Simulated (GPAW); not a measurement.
# Near-edge structure at the Sn K edge of SnS (Fm-3m), part 2 of 2

How does the Sn K edge of SnS (Fm-3m) move when the bonds are compressed or stretched?

GPAW 26.7.0; X-ray absorption from dipole matrix elements to empty bands, plane-wave PAW LDA.

So far. Step 10 (Spectrum with FCH, Sn atom 1): The scaled spectrum changes by 1 % r.m.s. The highest intensity below 24 eV goes from 2.6 eV (1.44) to 2.4 eV (1.44).

## 12. Spectrum with FCH, Sn atom 1

Changed against the first core-hole run: volume scale from 1 to 1.06.

xas.py

```python
import numpy as np
from ase import Atoms
from ase.parallel import parprint, paropen
from gpaw import GPAW, PW, FermiDirac, Mixer, MixerDif, setup_paths
from gpaw.test import gen
setup_paths.insert(0, '.')
gen('Sn', name='fch1s', xcname='LDA', corehole=(1, 0, 1), write_xml=True)
from gpaw.mpi import world
world.barrier()

atoms = Atoms('Sn4S4',
    cell=[[0, -5.91375437, 0],
     [-5.91375437, 0, 0],
     [0, 0, -5.91375437]],
    scaled_positions=[[0.5, 0.5, 0.5],
     [0, 0.5, 0],
     [0.5, 0, 0],
     [0, 0, 0.5],
     [0, 0, 0],
     [0.5, 0, 0.5],
     [0, 0.5, 0.5],
     [0.5, 0.5, 0]],
    pbc=True)
atoms.calc = calc = GPAW(legacy_gpaw=True, mode=PW(430, force_complex_dtype=True), xc='LDA', setups={0: 'fch1s'},
    kpts={'size': (3, 3, 3), 'gamma': True}, occupations=FermiDirac(0.02),
    charge=0, mixer=Mixer(0.1, 5, 50), maxiter=150,
    convergence={'density': 0.0001, 'eigenstates': 1e-6}, txt='scf.txt')
energy = atoms.get_potential_energy() + calc.get_reference_energy()
ef = calc.get_fermi_level()
out = dict(energy=energy, fermi=ef, forces=atoms.get_forces().tolist())
parprint(f'all-electron energy {energy:.4f} eV, Fermi level {ef:.4f} eV')
ev = np.array([[calc.get_eigenvalues(k, s) for k in range(len(calc.get_ibz_k_points()))] for s in range(calc.get_number_of_spins())])
out['homo'], out['lumo'], out['counts'] = ev[ev < ef].max(), ev[ev > ef].min(), sorted(set((ev < ef).sum((0, 2)).tolist()))
out['filled'] = (ev[:, 0] < ef).sum(1).tolist()

from ase.units import Ha
from gpaw.xas import dipole_matrix_elements
nb = int(calc.get_number_of_electrons() / 2) + 126
top, nb = nb, nb + 8 + nb // 12
nscf = calc.fixed_density(kpts={'size': (4, 4, 4), 'gamma': True}, nbands=nb,
    convergence={'bands': top, 'eigenstates': 5e-3}, maxiter=60, txt='nscf.txt')
cell = atoms.cell.array
ops = [cell.T @ U.T @ np.linalg.inv(cell.T) for U in nscf.wfs.kd.symmetry.op_scc]
filled = [40]  # bands filled in the ground state, by spin
E = np.arange(-6, 34, 0.1)
fwhm = np.interp(E, [4, 25], [8.49, 8.49])
Y, X, zero, highest = 0, 0, 1e9, 1e9
for spin in range(nscf.get_number_of_spins()):
    wfs = nscf.wfs
    mine = wfs.bd.get_slice()  # this rank's bands
    A = dipole_matrix_elements(wfs.setups[0])
    eps = np.zeros((wfs.kd.nibzkpts, nb))
    d = np.zeros((3, A.shape[1], wfs.kd.nibzkpts, nb), complex)
    for kpt in wfs.kpt_u:
        if kpt.s == spin and 0 in kpt.P_ani:
            eps[kpt.k, mine] = kpt.eps_n * Ha
            d[:, :, kpt.k, mine] = (kpt.weight * wfs.nspins / 2) ** 0.5 * np.inner(A, kpt.P_ani[0])
    world.sum(eps)
    world.sum(d)
    T = np.einsum('amkn,bmkn->abkn', d, d.conj()).real
    T = sum(np.einsum('ai,ijkn,bj->abkn', R, T, R) for R in ops) / len(ops)
    empty = np.ones_like(eps, bool) & (np.arange(nb) >= filled[spin])
    zero, highest = min(zero, eps[empty].min()), min(highest, eps[:, top - 1].min())
    lines = [(eps, T, empty)] if spin == 0 else lines + [(eps, T, empty)]
for eps, T, empty in lines:
    f = np.einsum('aakn->akn', T).reshape(3, -1)
    x = eps.ravel() - zero
    w = np.interp(x, E, fwhm) / 2.35482
    g = np.exp(-0.5 * ((E[:, None] - x) / w) ** 2) / (w * (2 * np.pi) ** 0.5)
    Y = Y + (f * empty.ravel()) @ g.T
    X = X + (f * ~empty.ravel()) @ g.T
out.update(E=E.round(2).tolist(), xas=Y.tolist(), xes=X.tolist(), zero=zero, valid=highest - zero, nk=len(eps), nb=nb)
for i in range(0, len(E), 10):
    parprint(f'{E[i]:7.2f}', *(f'{v:10.3e}' for v in Y[:, i]))
import json
with paropen('out.json', 'w') as f:
    json.dump(out, f)
```

The run is started by

```
> OMP_NUM_THREADS=1 mpirun -n 4 gpaw python xas.py
```

Wall time 31 s (4 MPI ranks of Intel Xeon Platinum 8488C (Sapphire Rapids), shared host); peak memory 0.29 GiB; 2.1 min of CPU time.

| E (eV) | first run | this run |
| --- | --- | --- |
| -2.0 | 0.77 | 0.80 |
| -1.0 | 0.99 | 1.03 |
| 0.0 | 1.19 | 1.23 |
| 1.0 | 1.34 | 1.38 |
| 2.0 | 1.43 | 1.45 |
| 3.0 | 1.43 | 1.43 |
| 4.0 | 1.36 | 1.35 |
| 5.0 | 1.24 | 1.22 |
| 6.0 | 1.10 | 1.08 |
| 7.0 | 0.98 | 0.96 |
| 8.0 | 0.89 | 0.87 |
| 9.0 | 0.83 | 0.82 |
| 10.0 | 0.81 | 0.80 |
| 11.0 | 0.81 | 0.81 |
| 12.0 | 0.83 | 0.83 |
| 13.0 | 0.85 | 0.85 |
| 14.0 | 0.87 | 0.87 |
| 15.0 | 0.87 | 0.87 |
| 16.0 | 0.87 | 0.87 |
| 17.0 | 0.85 | 0.85 |
| 18.0 | 0.83 | 0.83 |
| 19.0 | 0.81 | 0.82 |
| 20.0 | 0.80 | 0.81 |
| 21.0 | 0.79 | 0.82 |
| 22.0 | 0.80 | 0.83 |
| 23.0 | 0.82 | 0.85 |
| 24.0 | 0.84 | 0.88 |
| 25.0 | 0.87 | 0.90 |
| 26.0 | 0.89 | 0.91 |
| 27.0 | 0.90 | 0.92 |
| 28.0 | 0.91 | 0.93 |
| 29.0 | 0.92 | 0.94 |
| 30.0 | 0.92 | 0.94 |
| 31.0 | 0.92 | 0.94 |

The scaled spectrum changes by 2 % r.m.s. The highest intensity below 24 eV goes from 2.6 eV (1.44) to 2.4 eV (1.45).

The photon energy of the zero moves by -0.02 eV.

## 13. The volumes side by side

| volume | nearest distance (Å) | shift of the zero (eV) | maximum 1 (eV above own zero) | maximum 2 (eV above own zero) |
| --- | --- | --- | --- | --- |
| 0.94 | 2.841 | +0.03 | 2.6 | 15.2 |
| 0.97 | 2.871 | +0.01 | 2.6 | 15.0 |
| 1 | 2.900 | +0.00 | 2.6 | 15.0 |
| 1.03 | 2.929 | -0.01 | 2.4 | 15.0 |
| 1.06 | 2.957 | -0.02 | 2.4 | 14.8 |

The curves, each shifted by its zero's change so that they share one photon-energy axis, counted from the zero at V × 1:

| E (eV) | V × 0.94 | V × 0.97 | V × 1 | V × 1.03 | V × 1.06 |
| --- | --- | --- | --- | --- | --- |
| -2.0 | 0.72 | 0.75 | 0.77 | 0.79 | 0.80 |
| -1.0 | 0.94 | 0.96 | 0.99 | 1.01 | 1.03 |
| 0.0 | 1.14 | 1.17 | 1.19 | 1.21 | 1.23 |
| 1.0 | 1.30 | 1.32 | 1.34 | 1.36 | 1.38 |
| 2.0 | 1.39 | 1.41 | 1.43 | 1.44 | 1.45 |
| 3.0 | 1.41 | 1.42 | 1.43 | 1.43 | 1.43 |
| 4.0 | 1.36 | 1.36 | 1.36 | 1.35 | 1.35 |
| 5.0 | 1.25 | 1.25 | 1.24 | 1.23 | 1.22 |
| 6.0 | 1.13 | 1.12 | 1.10 | 1.09 | 1.08 |
| 7.0 | 1.01 | 0.99 | 0.98 | 0.97 | 0.96 |
| 8.0 | 0.91 | 0.90 | 0.89 | 0.88 | 0.87 |
| 9.0 | 0.85 | 0.84 | 0.83 | 0.82 | 0.82 |
| 10.0 | 0.82 | 0.82 | 0.81 | 0.81 | 0.80 |
| 11.0 | 0.82 | 0.82 | 0.81 | 0.81 | 0.81 |
| 12.0 | 0.83 | 0.83 | 0.83 | 0.83 | 0.83 |
| 13.0 | 0.85 | 0.85 | 0.85 | 0.85 | 0.85 |
| 14.0 | 0.86 | 0.86 | 0.87 | 0.87 | 0.87 |
| 15.0 | 0.87 | 0.87 | 0.87 | 0.87 | 0.87 |
| 16.0 | 0.87 | 0.87 | 0.87 | 0.87 | 0.87 |
| 17.0 | 0.85 | 0.85 | 0.85 | 0.85 | 0.85 |
| 18.0 | 0.83 | 0.83 | 0.83 | 0.83 | 0.83 |
| 19.0 | 0.81 | 0.81 | 0.81 | 0.81 | 0.82 |
| 20.0 | 0.78 | 0.79 | 0.80 | 0.81 | 0.81 |
| 21.0 | 0.77 | 0.78 | 0.79 | 0.81 | 0.82 |
| 22.0 | 0.77 | 0.79 | 0.80 | 0.82 | 0.83 |
| 23.0 | 0.78 | 0.80 | 0.82 | 0.84 | 0.85 |
| 24.0 | 0.80 | 0.82 | 0.84 | 0.86 | 0.88 |
| 25.0 | 0.83 | 0.85 | 0.87 | 0.88 | 0.90 |
| 26.0 | 0.85 | 0.87 | 0.89 | 0.90 | 0.91 |
| 27.0 | 0.87 | 0.89 | 0.90 | 0.91 | 0.92 |
| 28.0 | 0.88 | 0.90 | 0.91 | 0.92 | 0.93 |
| 29.0 | 0.89 | 0.90 | 0.92 | 0.93 | 0.94 |
| 30.0 | 0.89 | 0.90 | 0.92 | 0.93 | 0.94 |

## 14. Outcome

| Quantity | Value |
| --- | --- |
| absorber and edge | Sn K, atom 1 of the ground-state input (counted from 1) |
| surroundings | 6 S at 2.90 Å (octahedral, site symmetry m-3m) |
| highest intensity below 24 eV | 2.6 eV above the zero, height 1.44 |

What this shows: From V × 0.94 to V × 1.06 the nearest distance grows by 0.116 Å and the zero moves by -0.05 eV. Above their own zero, the maxima move from 2.6 to 2.4 eV and from 15.2 to 14.8 eV. The Sn K edge of atom 1, with 6 S at 2.90 Å (octahedral, site symmetry m-3m), has its highest intensity of the first 24 eV at 2.6 eV above the zero, 1.4 times the mean level of the first 20 eV (Gaussian full width 8.49 eV). The script folds with a Gaussian, whereas the core hole's own line is a Lorentzian, so the onset is too steep and the first peak too high. The gap reads 0.88 to 2.01 eV on different meshes, so it is partly a figure of the sampling, and the zero with it. The holes are only 5.8 Å apart, so the shape is probably not converged with cell size; no larger cell was run here. The structure is a published determination, not relaxed.

[Logs are printed without paths, hosts, clocks, repeated set-up lines and the standing remarks that a program may print on its own settings, such as how far it seeks lower states.]

[Hosts, paths, dates, database ids (printed as entryN), source tags and the programs' standing remarks are cut or masked in the printed files.]

[Lists of maxima count a maximum above −3 eV only where it reaches 4 % of the highest in the window and stands out from its surroundings by 2 % of it (1.5 % where it reaches 55 %); shoulders and weaker maxima are passed over, and of the rest the first, up to two pre-edge ones and the few strongest are named.]
